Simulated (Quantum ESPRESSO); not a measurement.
# PtSe2: valence-band photoemission, part 3 of 16

Aim: the valence spectrum of PtSe2 from He I to hard X-rays, and which orbitals make each feature.

From the literature, measured:
- Band energy, bulk type-II Dirac point on Gamma-A at kz = 0.37 c*, against Fermi level: -1.48 eV (ARPES; single crystal cleaved in situ; 20 K). “Experimental evidence of type-II Dirac fermions in PtSe2”, 2017, arxiv:1703.04242.

Quantum ESPRESSO 7.5; DFT, PBE, plane waves, ultrasoft GBRV pseudopotentials, scalar-relativistic (the session's first sound run).

So far. Step 2 (The base run: self-consistent run): The run ends at a pressure of 6.88 GPa, with forces up to 0.56 eV/Å.

The database entry behind the starting cell has ideal inner coordinates that were not refined, so it need not match the best structure at ambient conditions.

## 4. Projected DOS and spectra

projwfc.x splits the states by atom and shell, which the spectra need, since each shell has its own cross section.

Input file projwfc.in:

```
&projwfc
  prefix = 'pes'
  outdir = './tmp'
  filpdos = 'pes'
  ngauss = 0
  degauss = 0.00735
  DeltaE = 0.05
  Emin = -16.73
  Emax = 23.27
/
```

Started as:

```bash
$ OMP_NUM_THREADS=1 mpirun -n 4 projwfc.x -nk 4 -in projwfc.in > projwfc.out
```

Output:

```text
[banner, memory and clock lines left out]
Program PROJWFC v.7.5 starts

          URL

     ./tmp/pes.save/

     IMPORTANT: XC functional enforced from input :
     Exchange-correlation= PBE
                           (   1   4   3   4   0   0   0)
     Any further DFT definition will be discarded
     Please, verify this is what you really want

     G-vector sticks info

     negative rho (up, down):  1.724E-01 0.000E+00

     Gaussian broadening (read from input): ngauss,degauss=   0    0.007350

     Calling projwave ....

  Problem Sizes
  natomwfc =           20
  nbnd     =           24
  nkstot   =          131
  npwx     =         1773
  nkb      =           54

     Atomic states used for projection
     (read from pseudopotential files):

     state #   1: atom   1 (Pt ), wfc  1 (l=1 m= 1)
     state #   2: atom   1 (Pt ), wfc  1 (l=1 m= 2)
     state #   3: atom   1 (Pt ), wfc  1 (l=1 m= 3)
     state #   4: atom   1 (Pt ), wfc  2 (l=2 m= 1)
     state #   5: atom   1 (Pt ), wfc  2 (l=2 m= 2)
     state #   6: atom   1 (Pt ), wfc  2 (l=2 m= 3)
     state #   7: atom   1 (Pt ), wfc  2 (l=2 m= 4)
     state #   8: atom   1 (Pt ), wfc  2 (l=2 m= 5)
     state #   9: atom   1 (Pt ), wfc  3 (l=0 m= 1)
     state #  10: atom   1 (Pt ), wfc  4 (l=1 m= 1)
     state #  11: atom   1 (Pt ), wfc  4 (l=1 m= 2)
     state #  12: atom   1 (Pt ), wfc  4 (l=1 m= 3)
     state #  13: atom   2 (Se ), wfc  1 (l=0 m= 1)
     state #  14: atom   2 (Se ), wfc  2 (l=1 m= 1)
     state #  15: atom   2 (Se ), wfc  2 (l=1 m= 2)
     state #  16: atom   2 (Se ), wfc  2 (l=1 m= 3)
     state #  17: atom   3 (Se ), wfc  1 (l=0 m= 1)
     state #  18: atom   3 (Se ), wfc  2 (l=1 m= 1)
     state #  19: atom   3 (Se ), wfc  2 (l=1 m= 2)
     state #  20: atom   3 (Se ), wfc  2 (l=1 m= 3)

 k =   0.0000000000  0.0000000000  0.0000000000
==== e(   1) =   -42.65265 eV ====
     psi = 0.496*[#   2]+0.496*[#   3]+0.003*[#  11]+0.003*[#  12]
    |psi|^2 = 1.000
==== e(   2) =   -42.65265 eV ====
     psi = 0.496*[#   2]+0.496*[#   3]+0.003*[#  11]+0.003*[#  12]
    |psi|^2 = 1.000
==== e(   3) =   -42.56451 eV ====
     psi = 0.998*[#   1]
    |psi|^2 = 1.000
==== e(   4) =    -4.49535 eV ====
     psi = 0.344*[#   9]+0.323*[#  13]+0.323*[#  17]+0.005*[#   4]+0.002*[#  14]
          +0.002*[#  18]
    |psi|^2 = 0.999
==== e(   5) =    -1.66604 eV ====
     psi = 0.400*[#  13]+0.400*[#  17]+0.195*[#  10]+0.002*[#   1]+0.001*[#  14]
          +0.001*[#  18]
    |psi|^2 = 0.999
==== e(   6) =     4.02502 eV ====
     psi = 0.317*[#  14]+0.317*[#  18]+0.308*[#   4]+0.021*[#  13]+0.021*[#  17]
          +0.014*[#   9]
    |psi|^2 = 0.998
==== e(   7) =     4.73058 eV ====
     psi = 0.266*[#   7]+0.266*[#   8]+0.084*[#   5]+0.084*[#   6]+0.074*[#  15]
          +0.074*[#  16]+0.074*[#  19]+0.074*[#  20]
    |psi|^2 = 0.996
==== e(   8) =     4.73058 eV ====
     psi = 0.266*[#   7]+0.266*[#   8]+0.084*[#   5]+0.084*[#   6]+0.074*[#  15]
          +0.074*[#  16]+0.074*[#  19]+0.074*[#  20]
    |psi|^2 = 0.996
==== e(   9) =     7.19237 eV ====
     psi = 0.373*[#   5]+0.373*[#   6]+0.124*[#   7]+0.124*[#   8]
    |psi|^2 = 0.994
==== e(  10) =     7.19237 eV ====
     psi = 0.373*[#   5]+0.373*[#   6]+0.124*[#   7]+0.124*[#   8]
    |psi|^2 = 0.994
==== e(  11) =     8.63851 eV ====
     psi = 0.658*[#   4]+0.117*[#  14]+0.117*[#  18]+0.072*[#   9]+0.015*[#  13]
          +0.015*[#  17]
    |psi|^2 = 0.993
==== e(  12) =    10.15458 eV ====
     psi = 0.231*[#  15]+0.231*[#  16]+0.231*[#  19]+0.231*[#  20]+0.034*[#  11]
          +0.034*[#  12]
    |psi|^2 = 0.995
==== e(  13) =    10.15458 eV ====
     psi = 0.231*[#  15]+0.231*[#  16]+0.231*[#  19]+0.231*[#  20]+0.034*[#  11]
          +0.034*[#  12]
    |psi|^2 = 0.995
==== e(  14) =    11.63198 eV ====
     psi = 0.488*[#  14]+0.488*[#  18]+0.013*[#  10]
    |psi|^2 = 0.989
==== e(  15) =    12.69082 eV ====
     psi = 0.174*[#  15]+0.174*[#  16]+0.174*[#  19]+0.174*[#  20]+0.106*[#   7]
          +0.106*[#   8]+0.038*[#   5]+0.038*[#   6]
    |psi|^2 = 0.982
==== e(  16) =    12.69082 eV ====
     psi = 0.174*[#  15]+0.174*[#  16]+0.174*[#  19]+0.174*[#  20]+0.106*[#   7]
          +0.106*[#   8]+0.038*[#   5]+0.038*[#   6]
    |psi|^2 = 0.982
[...]
psi = 0.671*[#  10]+0.084*[#  13]+0.084*[#  17]+0.008*[#  14]+0.008*[#  18]

[...]
psi = 0.555*[#   9]+0.136*[#  13]+0.136*[#  17]+0.060*[#  14]+0.060*[#  18]
          +0.020*[#   4]
[...]
psi = 0.361*[#  11]+0.361*[#  12]+0.013*[#  15]+0.013*[#  16]+0.013*[#  19]
          +0.013*[#  20]+0.003*[#   2]+0.003*[#   3]
[...]
psi = 0.361*[#  11]+0.361*[#  12]+0.013*[#  15]+0.013*[#  16]+0.013*[#  19]
          +0.013*[#  20]+0.003*[#   2]+0.003*[#   3]
[...]
psi = 0.003*[#   4]+0.001*[#  14]+0.001*[#  18]
[...]
psi = 0.004*[#   7]+0.004*[#   8]
[...]
psi = 0.004*[#   7]+0.004*[#   8]
[...]
psi = 0.065*[#  11]+0.065*[#  12]+0.003*[#  15]+0.003*[#  16]+0.003*[#  19]
          +0.003*[#  20]
[...]
k =   0.0000000000  0.0000000000  0.0919596997
[...]
psi = 0.496*[#   2]+0.496*[#   3]+0.003*[#  11]+0.003*[#  12]
[...]
psi = 0.496*[#   2]+0.496*[#   3]+0.003*[#  11]+0.003*[#  12]
[...]
psi = 0.998*[#   1]
[...]
psi = 0.325*[#   9]+0.315*[#  13]+0.315*[#  17]+0.024*[#  10]+0.007*[#  14]
          +0.007*[#  18]+0.005*[#   4]
[...]
+0.005*[#  18]+0.002*[#   1]
[...]
+0.013*[#   9]+0.003*[#  10]
[...]
+0.074*[#  16]+0.074*[#  19]+0.074*[#  20]
[...]
+0.074*[#  16]+0.074*[#  19]+0.074*[#  20]
[...]
psi = 0.372*[#   5]+0.372*[#   6]+0.125*[#   7]+0.125*[#   8]
[...]
psi = 0.372*[#   5]+0.372*[#   6]+0.125*[#   7]+0.125*[#   8]
[...]
+0.014*[#  17]+0.003*[#  10]
[...]
+0.031*[#  12]+0.001*[#   7]+0.001*[#   8]
[...]
+0.031*[#  12]+0.001*[#   7]+0.001*[#   8]
[...]
+0.014*[#  10]+0.005*[#   4]
[...]
+0.103*[#   8]+0.039*[#   5]+0.039*[#   6]+0.003*[#  11]+0.003*[#  12]

[...]
+0.103*[#   8]+0.039*[#   5]+0.039*[#   6]+0.003*[#  11]+0.003*[#  12]

[...]
+0.018*[#  18]
[...]
+0.038*[#  10]+0.022*[#   4]
[...]
k =   0.0000000000  0.0962250449  0.1839193994
[...]
psi = 0.997*[#   1]
[...]
+0.025*[#  12]+0.017*[#  14]+0.017*[#  18]+0.006*[#   4]
[...]
+0.002*[#   1]+0.002*[#   4]+0.001*[#  11]+0.001*[#  12]
[...]
+0.030*[#  16]+0.030*[#  19]+0.030*[#  20]+0.004*[#   9]
[...]
+0.027*[#  17]+0.002*[#  14]+0.002*[#  18]+0.001*[#   9]
[...]
+0.008*[#  20]+0.002*[#   2]+0.002*[#   3]+0.002*[#   4]
[...]
k =   0.0000000000  0.0962250449  0.2758790992
[...]
psi = 0.997*[#   1]+0.001*[#  10]
[...]
+0.029*[#  18]+0.022*[#  11]+0.022*[#  12]+0.008*[#   4]
[...]
+0.002*[#   8]+0.001*[#   4]+0.001*[#  11]+0.001*[#  12]
[...]
+0.005*[#  16]+0.005*[#  19]+0.005*[#  20]+0.005*[#   9]
[...]
k =   0.0000000000  0.0962250449 -0.3678387989
[...]
psi = 0.997*[#   1]+0.001*[#  10]
[...]
+0.002*[#  14]+0.002*[#  18]+0.001*[#  13]+0.001*[#  17]
[...]
psi = 0.001*[#   7]+0.001*[#   8]
[...]
k =   0.0000000000  0.1924500897  0.0000000000
[...]
psi = 0.497*[#   2]+0.497*[#   3]
[...]
psi = 0.996*[#   1]
[...]
+0.010*[#  13]+0.010*[#  17]+0.002*[#  11]+0.002*[#  12]
[...]
+0.001*[#  19]+0.001*[#  20]+0.001*[#   7]+0.001*[#   8]
[...]
k =   0.0000000000  0.1924500897  0.0919596997
[...]
psi = 0.497*[#   2]+0.497*[#   3]
[...]
psi = 0.997*[#   1]
[...]
+0.010*[#  13]+0.010*[#  17]+0.002*[#  11]+0.002*[#  12]
[...]
k =   0.0000000000  0.1924500897  0.1839193994
[...]
psi = 0.497*[#   2]+0.497*[#   3]
[...]
psi = 0.997*[#   1]
[...]
k =   0.0000000000  0.1924500897  0.2758790992
[...]
psi = 0.497*[#   2]+0.497*[#   3]
[...]
psi = 0.997*[#   1]
[...]
k =   0.0000000000  0.1924500897 -0.3678387989
[...]
psi = 0.497*[#   2]+0.497*[#   3]
[...]
psi = 0.495*[#   2]+0.495*[#   3]+0.003*[#  11]+0.003*[#  12]
[...]
psi = 0.996*[#   1]
[...]
psi = 0.002*[#   7]+0.002*[#   8]
[...]
k =   0.0000000000  0.2886751346  0.0000000000
[...]
psi = 0.497*[#   2]+0.497*[#   3]+0.001*[#  14]+0.001*[#  18]
[...]
psi = 0.995*[#   1]
[...]
k =   0.0000000000  0.2886751346  0.0919596997
[...]
psi = 0.497*[#   2]+0.497*[#   3]+0.001*[#  14]+0.001*[#  18]
[...]
psi = 0.995*[#   1]
[...]
k =   0.0000000000  0.2886751346  0.1839193994
[...]
psi = 0.497*[#   2]+0.497*[#   3]+0.001*[#  14]+0.001*[#  18]
[...]
psi = 0.996*[#   1]
[...]
+0.003*[#  18]+0.003*[#  13]+0.003*[#  17]+0.003*[#   4]
[...]
k =   0.0000000000  0.2886751346  0.2758790992
[...]
psi = 0.496*[#   2]+0.496*[#   3]+0.002*[#  14]+0.002*[#  18]
[...]
psi = 0.996*[#   1]
[...]
+0.006*[#  14]+0.006*[#  18]+0.001*[#   1]
[...]
+0.073*[#   8]+0.053*[#  11]+0.053*[#  12]+0.0
[... cut ...]
7]+0.019*[#   9]

[...]
k =  -0.0833333333  0.4330127019 -0.1839193994
[...]
psi = 0.496*[#   2]+0.496*[#   3]+0.002*[#  14]+0.002*[#  18]
[...]
+0.001*[#  16]+0.001*[#  19]+0.001*[#  20]
[...]
+0.002*[#   6]+0.001*[#   2]+0.001*[#   3]+0.001*[#   4]
[...]
+0.023*[#  18]+0.016*[#   9]+0.001*[#   5]+0.001*[#   6]
[...]
+0.003*[#  15]+0.003*[#  16]+0.003*[#  19]+0.003*[#  20]
[...]
+0.002*[#  19]+0.002*[#  20]+0.001*[#  10]
[...]
k =  -0.0833333333  0.4330127019 -0.2758790992
[...]
psi = 0.496*[#   2]+0.496*[#   3]+0.002*[#  14]+0.002*[#  18]
[...]
+0.001*[#  16]+0.001*[#  19]+0.001*[#  20]
[...]
+0.003*[#  20]+0.002*[#   4]+0.001*[#   2]+0.001*[#   3]
[...]
+0.005*[#  12]+0.002*[#  10]
[...]
+0.007*[#  18]+0.001*[#   4]
[...]
+0.011*[#  12]+0.002*[#   9]
[...]
+0.035*[#  11]+0.035*[#  12]+0.007*[#   4]
[...]
+0.006*[#  12]
[...]
+0.001*[#  12]
[...]
+0.002*[#   8]
[...]
+0.001*[#   6]
[...]
+0.008*[#  20]+0.004*[#   9]
[...]
+0.002*[#  14]+0.002*[#  18]+0.001*[#   5]+0.001*[#   6]
[...]
+0.016*[#  18]+0.002*[#   9]+0.002*[#   5]+0.002*[#   6]
[...]
+0.001*[#  17]
[...]
+0.002*[#  18]+0.001*[#   5]+0.001*[#   6]
[...]
k =  -0.0833333333  0.5292377467 -0.0919596997
[...]
psi = 0.495*[#   2]+0.495*[#   3]+0.002*[#  14]+0.002*[#  18]
[...]
+0.002*[#  16]+0.002*[#  19]+0.002*[#  20]
[...]
+0.002*[#  20]
[...]
+0.002*[#   3]+0.002*[#  14]+0.002*[#  18]
    |psi|^2 = 0.999
==== e(   5) =    -2.52002 eV ====
     psi = 0.383*[#  13]+0.383*[#  17]+0.038*[#   5]+0.038*[#   6]+0.034*[#   7]
[...]
+0.002*[#  18]
    |psi|^2 = 1.000
==== e(   6) =     3.99015 eV ====
     psi = 0.167*[#   9]+0.133*[#  15]+0.133*[#  16]+0.133*[#  19]+0.133*[#  20]
[...]
+0.003*[#  12]
    |psi|^2 = 0.994
==== e(   7) =     5.30123 eV ====
     psi = 0.281*[#   5]+0.281*[#   6]+0.076*[#  15]+0.076*[#  16]+0.076*[#  19]
[...]
+0.003*[#  14]+0.003*[#  18]+0.002*[#  10]+0.002*[#   4]
    |psi|^2 = 0.997
==== e(   8) =     5.95660 eV ====
     psi = 0.255*[#   4]+0.178*[#   7]+0.178*[#   8]+0.115*[#  14]+0.115*[#  18]
          +0.020*[#  15]+0.020*[#  16]+0.020*[#  19]+0.020*[#  20]+0.016*[#  13]
          +0.016*[#  17]+0.013*[#   9]+0.009*[#  10]+0.006*[#   5]+0.006*[#   6]
          +0.003*[#  11]+0.003*[#  12]
    |psi|^2 = 0.994
==== e(   9) =     6.47064 eV ====
     psi = 0.147*[#  14]+0.147*[#  18]+0.102*[#   7]+0.102*[#   8]+0.072*[#  15]
          +0.072*[#  16]+0.072*[#  19]+0.072*[#  20]+0.051*[#   9]+0.047*[#  10]
          +0.027*[#  11]+0.027*[#  12]+0.023*[#  13]+0.023*[#  17]+0.006*[#   4]
          +0.001*[#   2]+0.001*[#   3]
    |psi|^2 = 0.994
==== e(  10) =     7.06850 eV ====
     psi = 0.124*[#  15]+0.124*[#  16]+0.124*[#  19]+0.124*[#  20]+0.111*[#   5]
          +0.111*[#   6]+0.037*[#  11]+0.037*[#  12]+0.036*[#  14]+0.036*[#  18]
          +0.025*[#  13]+0.025*[#  17]+0.022*[#   7]+0.022*[#   8]+0.018*[#   9]
          +0.017*[#  10]+0.003*[#   4]
    |psi|^2 = 0.996
==== e(  11) =     7.58152 eV ====
     psi = 0.267*[#   4]+0.096*[#  14]+0.096*[#  18]+0.092*[#  15]+0.092*[#  16]
          +0.092*[#  19]+0.092*[#  20]+0.057*[#  10]+0.029*[#   5]+0.029*[#   6]
          +0.019*[#   7]+0.019*[#   8]+0.005*[#  11]+0.005*[#  12]+0.003*[#  13]
          +0.003*[#  17]+0.001*[#   1]
    |psi|^2 = 0.997
==== e(  12) =     7.77483 eV ====
     psi = 0.302*[#   7]+0.302*[#   8]+0.184*[#   4]+0.068*[#   5]+0.068*[#   6]
          +0.031*[#   9]+
```

The job ended after 1.4 s (4 MPI ranks of Arm Neoverse V2, shared host; 5.8 s of CPU time).

This step gave:

- zero of energy: Fermi level
- share of occupied states in no projected shell: 0.0039 of the occupied states in the window
- DOS at the Fermi level: 0.7264 states/eV/cell

The DOS has structure finer than the step of the table below, so its rows give means over 1 eV, whole bins alone (the curve runs from -17.4 to 9.48 eV). Peaks (eV: height): total -13.7: 4.42, -6.2: 4.68, -4.6: 4.75, -3.5: 6.55; Pt 5d -6.2: 2.56, -4.6: 2.88, -3.5: 5.14, 1.6: 0.741; Se 4p -6.9: 1.64, -6.3: 1.85, -1.9: 1.91, 1.6: 1.97; Pt 6p -13.8: 0.722, 7.4: 0.682, 8.1: 0.919, 9.2: 0.647; Pt 6s -6.9: 0.296, -3.4: 0.297, 4.6: 0.887, 5.2: 0.632.

The DOS by E, zero at the Fermi level; means over each step; values in states/eV/cell:

```
E (eV)   total    Pt 5d    Se 4p    Pt 6p    Pt 6s    Se 4s
   -16  0.0649   3.2e-4  0.00137  0.00651   0.0174   0.0393
   -15   0.718  0.00800   0.0254    0.158    0.106    0.421
   -14    2.64    0.194   0.0325    0.467   0.0575     1.89
   -13   0.577   0.0453  0.00538   0.0764  0.00237    0.447
   -12       0        0        0        0        0        0
   -11       0        0        0        0        0        0
   -10       0        0        0        0        0        0
    -9       0        0        0        0        0        0
    -8   0.105   0.0240   0.0623   6.2e-4   0.0159  0.00181
    -7    1.98    0.652     1.03   0.0723    0.172   0.0400
    -6    3.67     1.81     1.51    0.150   0.0991   0.0861
    -5    2.83     1.56    0.988   0.0899   0.0747   0.0978
    -4    2.61     1.87    0.563   0.0720   0.0564   0.0354
    -3    2.98     1.58     1.09    0.130   0.0970   0.0726
    -2    2.51    0.773     1.50    0.142   0.0186   0.0593
    -1    1.10    0.189    0.794   0.0735  0.00742   0.0315
     0   0.809    0.230    0.477   0.0292  0.00557   0.0564
     1    2.11    0.590     1.30   0.0656   0.0208   0.0857
     2    1.30    0.330    0.889   0.0257  0.00710   0.0254
     3  5.9e-4   3.8e-5   1.1e-4   2.9e-4   2.1e-6   7.4e-5
     4   0.555   0.0105    0.126   0.0828    0.213   0.0314
     5    1.65   0.0271    0.361    0.326    0.576   0.0941
     6    1.23   0.0135    0.195    0.415    0.181    0.114
     7    1.53  0.00866    0.116    0.554   0.0351   0.0820
     8    2.19   0.0110    0.177    0.635   0.0365   0.0728
```

Sums over each group's atoms; a table of it gives point samples, which can step over narrow peaks. The DOS of the group by E, zero at the Fermi level; values in states/eV:

```
E (eV)  Pt1: Pt 5d  Se2: Se 4p  Pt1: Pt 6p  Se2: Se 4s  Pt1: Pt 6s
   -16           0      5.6e-6      1.3e-5      4.4e-4      2.3e-4
   -14       0.205      0.0292       0.503        1.94      0.0628
   -12           0           0           0           0           0
   -10           0           0           0           0           0
    -8      1.2e-4      3.2e-4           0      5.8e-6      8.1e-5
    -6        2.08        1.56       0.146      0.0710      0.0959
    -4       0.672       0.262      0.0435      0.0139      0.0144
    -2       0.895        1.80       0.150      0.0637      0.0172
     0       0.231       0.431      0.0241      0.0607     0.00319
     2       0.315       0.867      0.0150      0.0200     0.00236
     4     0.00773      0.0920      0.0701      0.0314       0.169
     6      0.0173       0.257       0.589       0.159       0.212
     8      0.0124       0.196       0.776      0.0813      0.0422
```

This run's widths, added to any smearing of the DOS itself: Gaussian 0.6 eV, Lorentzian 0.1 eV plus 0.03 an eV of depth. The intensity by binding energy, zero at the Fermi level; values in % of the maximum within 13 eV:

```
binding energy (eV)  21.2 eV  100 eV  900 eV  1486.7 eV  9251.7 eV
                 -1     1.03   0.662   0.857      0.790      0.776
                  0     8.71    3.19    5.66       4.81       4.25
                  1     36.6    12.6    23.0       19.4       16.6
                  2     81.4    40.7    58.8       52.6       46.9
                  3     78.4    64.3    72.7       69.8       68.0
                  4     65.2    71.5    71.4       71.4       70.6
                  5     78.0    69.0    75.8       73.4       72.5
                  6     97.4    75.8    87.6       83.6       80.6
                  7     58.1    34.2    45.8       42.0       40.9
                  8     7.85    4.56    6.28       5.72       5.86
                  9     1.83    1.48    1.86       1.73       2.03
                 10    0.956    1.05    1.33       1.22       1.74
                 11    0.606    1.14    1.47       1.33       2.33
                 12        -    2.15    2.85       2.55       5.18
                 13        -    13.9    18.6       16.5       35.8
                 14        -    33.5    45.3       40.2       88.2
                 15        -    10.3    14.8       13.0       30.1
                 16        -    2.53    3.62       3.19       7.32
                 17        -   0.803    1.10      0.982       2.09
```

Maxima picked by a test of local sharpness, so broad peaks and shoulders can be missing; peaks within 0.45 eV of a curve's cut are left out. Valence peaks, by row:

```
photon energy (eV)  binding energy (eV)  height (% of the maximum within 13 eV)  main shell  its share (%)
              21.2                6.146                                     100       Se 4p          56.94
              21.2                4.646                                   90.78       Pt 5d          53.86
              21.2                3.396                                   91.64       Pt 5d          60.51
              21.2                2.046                                   81.65       Se 4p          73.64
               100                13.75                                   37.32       Se 4s          80.19
               100                6.146                                   77.68       Pt 5d          91.47
               100                4.596                                   88.25       Pt 5d           93.6
               100                3.496                                     100       Pt 5d          95.49
               900                13.75                                   50.13       Se 4s          85.48
               900                6.146                                   89.66       Pt 5d           68.2
               900                4.596                                   92.76       Pt 5d          76.63
               900                3.446                                     100       Pt 5d          81.55
              1487                13.75                                   44.56       Se 4s          83.15
              1487                6.146                                   85.62       Pt 5d          75.29
              1487                4.596                                   91.19       Pt 5d          82.18
              1487                3.496                                     100       Pt 5d          86.63
              9252                13.75                                   97.09       Se 4s          90.31
              9252                6.096                                   81.97       Pt 5d          78.25
              9252                4.596                                   90.07       Pt 5d          82.95
              9252                3.496                                     100       Pt 5d          86.36
```

[end of part 3 of 16]

[Logs are printed without paths, hosts, clocks, repeated set-up lines and the standing remarks that a program may print on its own settings, such as how far it seeks lower states.]

[Hosts, paths, dates, database ids (printed as entryN), source tags and the programs' standing remarks are cut or masked in the printed files.]

[Maps of the electrostatic potential energy from the unnamed code leave out the sawtooth potential of an applied field or a dipole correction, so their vacuum need not be flat; work functions include it.]

[Peak lists hold at most the 14 tallest peaks of each spectrum; further lines can be left out.]
